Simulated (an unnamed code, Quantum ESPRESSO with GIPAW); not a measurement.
# Working through the 1H shielding tensor of H2SeO3

A GIPAW calculation (PBEsol, plane-wave PAW, Quantum ESPRESSO with GIPAW in a patched development version; no macroscopic shape term) gives this shielding tensor, in ppm and Cartesian axes, for one H site of H2SeO3 (atom 21; bound to O, H bond to O at 1.49 Å; site symmetry 1):

```
     -2.625        1.195       -0.748
      1.334        1.340       -9.950
     -0.518      -10.276       26.139
```

The cell is the P2_12_12_1 form of a database entry, atoms relaxed, static and at 0 K.

Reference lines, from the same functional and files: 1H: δ = (29.71 − σ) / 1.204, zero at TMS, fitted to 11 measured values, from Ca(BH4)2, Ca(OH)2, CsH2PO4, LiBH4, LiH, MgH2, NaH, NaOH and NH4H2PO4, with a scatter of 0.61 ppm r.m.s., with σ taken with the shape term of a sphere (6.5 ppm here). Kinds of site that fitted badly were split off after the misses were seen, so the scatter is that of the points kept.

**Task.** Find the isotropic shielding, the principal values, span and skew, and the reduced anisotropy and asymmetry, and turn them into shifts.

1. The isotropic value is a third of the trace: (-2.625 + 1.340 + 26.139) / 3 = 8.28 ppm.

2. Line positions depend to first order on the symmetric part alone, (σ + σᵀ)/2. The antisymmetric part, at most 0.16 ppm here, drops out. Less the isotropic value, the symmetric part is

```
    -10.910        1.264       -0.633
      1.264       -6.945      -10.113
     -0.633      -10.113       17.854
```

3. For this traceless matrix D, let p = tr(D²)/6 = 115.8 and q = det(D)/2 = 1229. With φ = arccos(q / p^(3/2)) / 3 = 3.07°, the eigenvalues are 2√p cos(φ + 120°·m): 21.49, -9.75 and -11.74. So σ11 = -3.46, σ22 = -1.46 and σ33 = 29.77 ppm.

4. Span Ω = σ33 − σ11 = 33.23 ppm. Skew κ = 3(σ_iso − σ22)/Ω = 0.88.

5. In the Haeberlen order, zz is the value farthest from σ_iso (29.77), yy the nearest (-1.46). The reduced anisotropy is σ_zz − σ_iso = 21.49 ppm and η = (σ_yy − σ_xx)/(σ_zz − σ_iso) = 0.09.

6. On the shift scale δ = (29.71 − σ − 6.55) / 1.204: δ_iso = 12.36 ppm, δ11 = 22.11, δ22 = 20.45, δ33 = -5.49 ppm. From the shielding alone, a static powder pattern of a rigid site has its edges at δ11 and δ33 and its peak at δ22; dipolar couplings among these abundant spins would blur it. The line's scatter, 0.61 ppm, is the least error to expect on δ_iso. The slope was fitted to isotropic values, so its use on principal values is an assumption. The sphere's term is a rough estimate taken as isotropic; its anisotropy can move the principal values by a few ppm, most in hexagonal and trigonal cells, where this build's susceptibility is unreliable.

Wall times in the study that this comes from, which may hold more runs than are used here (PBEsol, H2SeO3, 24 atoms, k-mesh 4×3×2, cutoff 65 Ry), all on 4 MPI ranks of Arm Neoverse V1, shared host:

| program | run | wall time |
| --- | --- | --- |
| Quantum ESPRESSO's pw.x | SCF | 5.3 min |
| Quantum ESPRESSO's gipaw.x | NMR shieldings | 26 min |

Each time is that of one step. Some steps read the files of earlier runs, which need not all be listed here.

[Banner, clock, file and message-heading lines were taken out of the pw.x and gipaw.x logs.]

[Logs are printed without paths, hosts, clocks, repeated set-up lines and the standing remarks that a program may print on its own settings, such as how far it seeks lower states.]

[Hosts, paths, dates, database ids (printed as entryN), source tags and the programs' standing remarks are cut or masked in the printed files.]

[This study's Quantum ESPRESSO runs used a patched development version (8.0dev).]
